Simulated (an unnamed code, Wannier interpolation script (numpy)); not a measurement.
# Strain and the Hall conductivities of Mo

Aim: follow the Hall conductivities of Mo as the cell is strained.

Calculated with the unnamed code; PBE, plane waves, spinors with spin–orbit coupling; Wannier interpolation.

Report form: the programs' logs are mostly left out.

## 1. Set-up

The structure is cubic, space group Im-3m (No. 229). The conventional cell has a = 3.147 Å, b = 3.147 Å, c = 3.147 Å, α = 90.00°, β = 90.00°, γ = 90.00°. Nearest to Mo lie 8 Mo at 2.73 Å.

Structure file:

```cif
data_structure
_symmetry_space_group_name_H-M 'Im-3m'
_symmetry_Int_Tables_number 229
_cell_length_a 3.1468
_cell_length_b 3.1468
_cell_length_c 3.1468
_cell_angle_alpha 90.000
_cell_angle_beta 90.000
_cell_angle_gamma 90.000
_cell_volume 31.16
loop_
_atom_site_label
_atom_site_type_symbol
_atom_site_symmetry_multiplicity
_atom_site_Wyckoff_symbol
_atom_site_fract_x
_atom_site_fract_y
_atom_site_fract_z
_atom_site_occupancy
Mo1 Mo 2 a 0.00000 0.00000 0.00000 1
```

The cell is taken from the Crystallography Open Database. 

## 2. SCF on spinors, the unnamed code

A spin Hall current needs spin–orbit coupling here, so the states are spinors from the start. The run fixes the density and the energy scale for the windows of the Wannier step. A path through the zone is solved too, as a test for the model.

Contents of input.yaml:

```yaml
crystal:
  lattice:
    - [-1.573415, 1.573415, 1.573415]
    - [1.573415, -1.573415, 1.573415]
    - [1.573415, 1.573415, -1.573415]
  atoms:
    - { symbol: Mo, position: [0.0, 0.0, 0.0] }
kpoints:
  mp_grid: { grid: [9, 9, 9] }
  band_path:
    path:
      - [0.0, 0.0, 0.0]
      - [0.5, -0.5, 0.5]
      - [0.0, 0.0, 0.5]
      - [0.0, 0.0, 0.0]
      - [0.25, 0.25, 0.25]
      - [0.5, -0.5, 0.5]
    npoints: 15
scf:
  occupations: { method: fermi_dirac, width: 0.05 }
  n_extra_bands: 14
  max_iter: 120
hamiltonian:
  xc: pbe
magnetization:
  noncollinear: true
  spin_orbit: true
output:
  write_bands: true
  eigenvalues: true
checkpoint:
  write: ck
```

Started as:

```bash
$ dft run input.yaml --threads 2 --pin off --max-ram 5120MiB --backend cpu --events-out ev --progress --plain --runs-dir out
```

The job ended after 3.9 s (2 threads of Arm Neoverse V1, shared host; peak memory 0.3 GiB).

Read from the output:

- Fermi energy: 21.16 eV

The run, held to time reversal, converged; its Fermi energy lies at 21.16 eV on this program's zero.

## 3. The Wannier set

The dense sums are done on a tight-binding model made from this coarse mesh. The frozen window covers the Fermi energy, where the model has to be best; the outer window reaches high to give the trial orbitals states to project on.

Trial orbitals: Mo 5s, Mo 5p and Mo 4d (18 spinor functions). The windows are counted from the Fermi energy of the run before: outer to 39.9 eV above it, frozen to 3.0 eV.

input.yaml, the sections that differ from step 2:

```yaml
kpoints:
  mp_grid: { grid: [9, 9, 9] }
checkpoint:
  read: ck
output:
  wannier:
    kmesh: [6, 6, 6]
    projections:
      - { species: Mo, l: s, shell: 5 }
      - { species: Mo, l: p, shell: 5 }
      - { species: Mo, l: d, shell: 4 }
    seedname: w
    disentanglement:
      window: [13.8, 61.04]
      frozen_window: [13.8, 24.16]
      conv_tol: 1.0e-07
      mix: 0.5
    minimise: true
    conv_tol: 1.0e-05
    max_iter: 1500
    write_tb: true
# crystal, scf, hamiltonian, magnetization: as in step 2
```

Wall time 18 s (2 threads); peak memory 0.65 GiB.

This step gave:

- gauge-invariant spread: 16.58 Å²
- total spread: 19.72 Å²
- line searches of the spread: 32
- subspace iterations: 80
- mean miss of frozen states between mesh points: 0.005222 eV

## 4. Interpolation on dense meshes

The spin Berry curvature peaks sharply where spin–orbit coupling splits states near the Fermi energy, so the sum is repeated on finer meshes, and a temperature smooths the occupation step.

A script picks the subspace from the projections, lowers the spread by a short descent, and takes spin and orbital operators from the orthonormalised projections. Pairs of states closer than 0.02 eV are damped in the spin and orbital sums (the key broadening serves the optics alone). Meshes are rounded to multiples of the Wannier mesh, and the results are averaged over the point group, which imposes its zeros and equalities. The tops of the windows are set anew from the energies on the Wannier mesh. The key l_leaves_out drops the listed p shells from the orbital operator. 

Contents of berry.in:

```
seed = w
model = projections
fermi_energy = 21.15751
temperature = 300
threads = 2
electrons = 6
meshes = 36 36 36  78 78 78  114 114 114
reduce_mesh = true
outer_window = 13.8 60.29
frozen_window = 13.8 24.16
subspace_iterations = 15
spread_steps = 150
start = atomic
l_leaves_out = 2  # p shells of the metals
broadening = 0.05
bands_file = bands.tsv
path = 0 0 0  0.5 -0.5 0.5  -0 0 0.5  0 0 0  0.25 0.25 0.25  0.5 -0.5 0.5
check_window = 1.5
```

Started as:

```bash
$ python berry.py berry.in
```

Wall time 47 s (2 threads); peak memory 0.45 GiB.

Counting electrons on the dense mesh moves the Fermi energy by +48 meV from the typed one; the mesh and smearing of the self-consistent run and the miss of the model all enter. All sums of the script use the moved value.

The model follows the run's bands within 1.5 eV of the Fermi energy to 8.2 meV r.m.s. and 33 meV at worst, inside the 50 and 400 meV that were set as limits.

On the meshes from coarse to fine the spin Hall component z:xy at 300 K reads -264, -264 and -265 (hbar/e) S/cm. The last step changes it by under 1 %, so at the Fermi energy the sum has settled for this model.

T = 300 K, mesh [114, 114, 114]. The spin Hall conductivity, z:xy = x:yz = y:zx by shift of the Fermi energy, zero at the neutral filling:

| shift of the Fermi energy (eV) | spin Hall conductivity, z:xy = x:yz = y:zx ((hbar/e) S/cm) |
| --- | --- |
| -1.50 | -289 |
| -1.35 | -325 |
| -1.20 | -380 |
| -1.05 | -416 |
| -0.95 | -395 |
| -0.80 | -365 |
| -0.65 | -345 |
| -0.50 | -320 |
| -0.35 | -294 |
| -0.20 | -279 |
| -0.05 | -269 |
| 0.00 | -265 |
| 0.05 | -263 |
| 0.20 | -253 |
| 0.35 | -237 |
| 0.50 | -225 |
| 0.65 | -216 |
| 0.80 | -208 |
| 0.95 | -198 |
| 1.05 | -191 |
| 1.20 | -185 |
| 1.35 | -25.9 |
| 1.50 | 176 |

## 5. The state with spin–orbit coupling, the unnamed code

The cell is changed (axial strain +0.040, counted from the unstrained cell), and the chain is run anew.

The cell differs from the one that the last finished run ended in (α 109.5 → 111.1°, β 109.5 → 111.1°, γ 109.5 → 106.3°; other edges change by under 0.2 %).

input.yaml, the sections that differ from step 3:

```yaml
crystal:
  lattice:
    - [-1.54286034, 1.54286034, 1.6363516]
    - [1.54286034, -1.54286034, 1.6363516]
    - [1.54286034, 1.54286034, -1.6363516]
  atoms:
    - { symbol: Mo, position: [0.0, 0.0, 0.0] }
kpoints:
  mp_grid: { grid: [9, 9, 9] }
  band_path:
    path:
      - [0.0, 0.0, 0.0]
      - [0.0, 0.0, 0.5]
      - [0.25, 0.25, 0.25]
      - [0.0, 0.5, 0.0]
      - [0.0, 0.0, 0.0]
      - [0.5, 0.5, -0.5]
    npoints: 15
output:
  write_bands: true
  eigenvalues: true
checkpoint:
  write: ck
# scf, hamiltonian, magnetization: as in step 3
```

Started as:

```bash
$ dft run input.yaml --threads 2 --pin off --max-ram 5120MiB --backend cpu --events-out ev --progress --plain --runs-dir out
```

It took 5.1 s on 2 threads; peak memory 0.34 GiB.

Read from the output:

```
Fermi energy : 21.20 eV
```

The run, held to time reversal, converged; its Fermi energy lies at 21.20 eV on this program's zero.

## 6. Wannier functions

The Wannier step is made anew for this run.

Trial orbitals: Mo 5s, Mo 5p and Mo 4d (18 spinor functions). The windows are counted from the Fermi energy of the run before: outer to 39.9 eV above it, frozen to 3.0 eV.

input.yaml, the sections that differ from step 5:

```yaml
kpoints:
  mp_grid: { grid: [9, 9, 9] }
checkpoint:
  read: ck
output:
  wannier:
    kmesh: [6, 6, 6]
    projections:
      - { species: Mo, l: s, shell: 5 }
      - { species: Mo, l: p, shell: 5 }
      - { species: Mo, l: d, shell: 4 }
    seedname: w
    disentanglement: { window: [13.8, 61.08], frozen_window: [13.8, 24.2] }
# crystal, scf, hamiltonian, magnetization: as in step 5
```

Wall time 17 s (2 threads); peak memory 0.64 GiB.

The run wrote the overlaps, projections and energies for the next step.

## 7. Sums over the zone

The script again builds its own model from the overlaps and sums it.

Contents of berry.in:

```
seed = w
model = projections
fermi_energy = 21.19855
temperature = 300
threads = 2
electrons = 6
meshes = 30 30 30  60 60 60  96 96 96
reduce_mesh = true
outer_window = 13.8 60.34
frozen_window = 13.8 24.20
subspace_iterations = 15
spread_steps = 150
start = atomic
broadening = 0.05
bands_file = bands.tsv
path = 0 0 0  0 0 0.5  0.25 0.25 0.25  0 0.5 -0  0 0 0  0.5 0.5 -0.5
check_window = 1.5
```

Started as:

```bash
$ python berry.py berry.in
```

The job ended after 52 s (2 threads; peak memory 0.45 GiB; 95 s of CPU time).

The model follows the run's bands within 1.5 eV of the Fermi energy to 18 meV r.m.s. and 65 meV at worst, inside the 50 and 400 meV that were set as limits.

On the meshes from coarse to fine the spin Hall component z:xy at 300 K reads -309, -306 and -308 (hbar/e) S/cm. The last step changes it by under 1 %, so at the Fermi energy the sum has settled for this model.

## 8. Self-consistent run, the unnamed code

The cell is changed (volume strain +0.060, counted from the unstrained cell), and the chain is run anew.

The cell differs from the one that the last finished run ended in (a 2.727 → 2.779 Å, b 2.727 → 2.779 Å, c 2.727 → 2.779 Å, α 111.1 → 109.5°, β 111.1 → 109.5°, γ 106.3 → 109.5°).

input.yaml, the sections that differ from step 6:

```yaml
crystal:
  lattice:
    - [-1.60427411, 1.60427411, 1.60427411]
    - [1.60427411, -1.60427411, 1.60427411]
    - [1.60427411, 1.60427411, -1.60427411]
  atoms:
    - { symbol: Mo, position: [0.0, 0.0, 0.0] }
kpoints:
  mp_grid: { grid: [9, 9, 9] }
  band_path:
    path:
      - [0.0, 0.0, 0.0]
      - [0.5, -0.5, 0.5]
      - [0.0, 0.0, 0.5]
      - [0.0, 0.0, 0.0]
      - [0.25, 0.25, 0.25]
      - [0.5, -0.5, 0.5]
    npoints: 15
output:
  write_bands: true
  eigenvalues: true
checkpoint:
  write: ck
# scf, hamiltonian, magnetization: as in step 6
```

Started as:

```bash
$ dft run input.yaml --threads 2 --pin off --max-ram 5120MiB --backend cpu --events-out ev --progress --plain --runs-dir out
```

The job ended after 3.5 s (2 threads; peak memory 0.3 GiB).

This step gave:

- Fermi energy: 19.79 eV

The run, held to time reversal, converged; its Fermi energy lies at 19.79 eV on this program's zero.

## 9. Wannier functions

Trial orbitals: Mo 5s, Mo 5p and Mo 4d (18 spinor functions). The windows are counted from the Fermi energy of the run before: outer to 38.4 eV above it, frozen to 3.0 eV.

input.yaml, the sections that differ from step 8:

```yaml
kpoints:
  mp_grid: { grid: [9, 9, 9] }
checkpoint:
  read: ck
output:
  wannier:
    kmesh: [6, 6, 6]
    projections:
      - { species: Mo, l: s, shell: 5 }
      - { species: Mo, l: p, shell: 5 }
      - { species: Mo, l: d, shell: 4 }
    seedname: w
    disentanglement: { window: [12.6, 58.15], frozen_window: [12.6, 22.79] }
# crystal, scf, hamiltonian, magnetization: as in step 8
```

Wall time 12 s (2 threads); peak memory 0.66 GiB.

The run wrote the overlaps, projections and energies for the next step.

## 10. Sums over the zone

Contents of berry.in:

```
seed = w
model = projections
fermi_energy = 19.78578
temperature = 300
threads = 2
electrons = 6
meshes = 36 36 36  72 72 72  108 108 108
reduce_mesh = true
outer_window = 12.6 57.90
frozen_window = 12.6 22.79
subspace_iterations = 15
spread_steps = 150
start = atomic
broadening = 0.1
bands_file = bands.tsv
path = 0 0 0  0.5 -0.5 0.5  -0 0 0.5  0 0 0  0.25 0.25 0.25  0.5 -0.5 0.5
check_window = 1.5
```

Started as:

```bash
$ python berry.py berry.in
```

Elapsed: 44 s, on 2 threads; peak memory 0.45 GiB.

The model follows the run's bands within 1.5 eV of the Fermi energy to 6.7 meV r.m.s. and 24 meV at worst, inside the 50 and 400 meV that were set as limits.

On the meshes from coarse to fine the spin Hall component z:xy at 300 K reads -274, -274 and -273 (hbar/e) S/cm. The last step changes it by under 1 %, so at the Fermi energy the sum has settled for this model.

## 11. The runs together

| run | spin Hall conductivity ((hbar/e) S/cm) | miss along the path near the Fermi energy, r.m.s. (eV) | core-minutes |
| --- | --- | --- | --- |
| unstrained | -265 | 0.00815 | 2.3 |
| axial strain +0.040 | -308 | 0.0176 | 2.5 |
| volume strain +0.060 | -273 | 0.00667 | 2.0 |

The runs together, line z:xy. Table of spin Hall conductivity, z:xy by shift of the Fermi energy, zero at the neutral filling; values in (hbar/e) S/cm:

| shift of the Fermi energy (eV) | unstrained | axial strain +0.040 | volume strain +0.060 |
| --- | --- | --- | --- |
| -1.50 | -289 | -179 | -163 |
| -1.40 | -341 | -174 | -254 |
| -1.35 | -325 | -187 | -326 |
| -1.25 | -350 | -229 | -338 |
| -1.20 | -380 | -271 | -335 |
| -1.10 | -419 | -400 | -380 |
| -1.00 | -406 | -455 | -427 |
| -0.95 | -395 | -427 | -429 |
| -0.85 | -374 | -373 | -407 |
| -0.75 | -358 | -348 | -385 |
| -0.70 | -351 | -340 | -375 |
| -0.60 | -337 | -323 | -359 |
| -0.55 | -329 | -314 | -352 |
| -0.45 | -310 | -305 | -334 |
| -0.35 | -294 | -311 | -312 |
| -0.30 | -288 | -314 | -304 |
| -0.20 | -279 | -316 | -291 |
| -0.10 | -271 | -314 | -281 |
| -0.05 | -269 | -311 | -277 |
| 0.00 | -265 | -308 | -273 |
| 0.05 | -263 | -304 | -269 |
| 0.10 | -260 | -299 | -265 |
| 0.20 | -253 | -284 | -257 |
| 0.30 | -242 | -271 | -244 |
| 0.35 | -237 | -265 | -239 |
| 0.45 | -230 | -253 | -229 |
| 0.55 | -224 | -241 | -220 |
| 0.60 | -221 | -234 | -218 |
| 0.70 | -215 | -216 | -210 |
| 0.75 | -214 | -202 | -208 |
| 0.85 | -206 | -171 | -197 |
| 0.95 | -198 | -143 | -189 |
| 1.00 | -193 | -123 | -177 |
| 1.10 | -181 | -92.1 | -177 |
| 1.20 | -185 | -70.2 | -144 |
| 1.25 | -163 | -28.3 | -87.1 |
| 1.35 | -25.9 | 79.2 | 141 |
| 1.40 | 85.9 | 145 | 198 |
| 1.50 | 176 | 260 | 167 |

The three components z:xy, x:yz and y:zx, in (ħ/e) S/cm:

| run | z:xy | x:yz | y:zx |
| --- | --- | --- | --- |
| unstrained | -265 | -265 | -265 |
| axial strain +0.040 | -308 | -274 | -308 |
| volume strain +0.060 | -273 | -273 | -273 |

## 12. Results

- spin Hall conductivity z:xy, unstrained: -265 (hbar/e) S/cm
- spin Hall conductivity z:xy, axial strain +0.040: -308 (hbar/e) S/cm
- spin Hall conductivity z:xy, volume strain +0.060: -273 (hbar/e) S/cm

In words: The component that moves most, z:xy, spans -308 to -265 (ħ/e) S/cm over the 3 runs whose values stand. The key l_leaves_out is set in some of the runs alone, so the orbital Hall values in their logs rest on different operators. Some of the Wannier steps also ran the program's own minimisation, which adds to their cost and isn't used in the sums. Axial strain changes the main axis by the stated share at fixed volume. Only the intrinsic part is computed; wherever there are carriers, scattering adds side-jump and skew parts of either sign.

[Logs and program files are shortened in this print: banners, set-up blocks, solver, clock and traceback lines can be left out without a mark of their own.]

[Logs are printed without paths, hosts, clocks, repeated set-up lines and the standing remarks that a program may print on its own settings, such as how far it seeks lower states.]

[Hosts, paths, dates, database ids (printed as entryN), source tags and the programs' standing remarks are cut or masked in the printed files.]

[Where a cell is said to come from a database of computed structures, the database is the Materials Project.]

[Lattice constants of own cells that a recipe calls measured were typed without a cited source.]
